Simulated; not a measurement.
**RbBr (Pm-3m): from the cell to its phonons**

The structure is cubic, space group Pm-3m (No. 221). Conventional cell: a = 3.968 Å, b = 3.968 Å, c = 3.968 Å, α = 90.00°, β = 90.00°, γ = 90.00°. Rb has 8 Br at 3.44 Å nearest. Nearest to Br lie 8 Rb at 3.44 Å. Farther neighbours and most contacts between anions are not listed.

```xyz
2
Lattice="3.9678 0.0000 0.0000 0.0000 3.9678 0.0000 0.0000 0.0000 3.9678" Properties=species:S:1:pos:R:3 pbc="T T T"
Rb    0.0000    0.0000    0.0000
Br    1.9839    1.9839    1.9839
```

```
method                                                  : DFT LDA, scalar-relativistic, plane waves, PAW; PAW set soft_1
program                                                 : unnamed code
settings of one run                                     : cutoff 420 eV, 8×8×8 k-mesh, 4×4×4 q-mesh, fixed occupations, PAW set soft 1
cost                                                    : 6 runs, 2.1 min in all on 4 threads of Arm Neoverse V1, shared host (the runs of this entry)
notes                                                   : The PAW files were made for PBE and serve the other functionals too. With the macroscopic field of the longitudinal modes the top of the zone-centre spectrum lies at 130 cm⁻¹, against 89 cm⁻¹ without it. These are harmonic frequencies at zero temperature: anharmonic shifts, linewidths and thermal expansion are left out.
space group after relaxation (within 0.01 Å)            : Pm-3m
volume per atom                                         : 31.2 Å³
gap on the k-mesh                                       : 4.11 eV
highest optical mode at the zone centre (no LO-TO term) : 88.6 cm⁻¹
top of the zone-centre spectrum with the field          : 130 cm⁻¹
lowest optical zone-centre mode                         : 88.6 cm⁻¹
mean high-frequency dielectric constant                 : 3.17
mean static dielectric constant                         : 6.84
largest Born charge (third of the trace)                : 1.23 e
lowest mode on the q mesh (acoustic modes at Γ apart)   : 32.6 cm⁻¹
highest frequency on the path or at a solved wavevector : 130 cm⁻¹
zero-point energy per atom                              : 14.2 meV
heat capacity at 300 K                                  : 24.6 J/(mol atoms K)
vibrational entropy at 300 K                            : 51.2 J/(mol atoms K)
Debye temperature (second moment)                       : 147 K
imaginary modes on the 4×4×4 q mesh                     : none
```

The structure is a minimum as far as tested: no mode is imaginary at the 10 irreducible wavevectors of the 4×4×4 mesh, and the softest away from the acoustic zeros lies at 33 cm⁻¹. Without the field, the optical modes at Γ form one degenerate level at 89 cm⁻¹.

[Logs are printed without paths, hosts, clocks, repeated set-up lines and the standing remarks that a program may print on its own settings, such as how far it seeks lower states.]

[Hosts, paths, dates, database ids (printed as entryN), source tags and the programs' standing remarks are cut or masked in the printed files.]
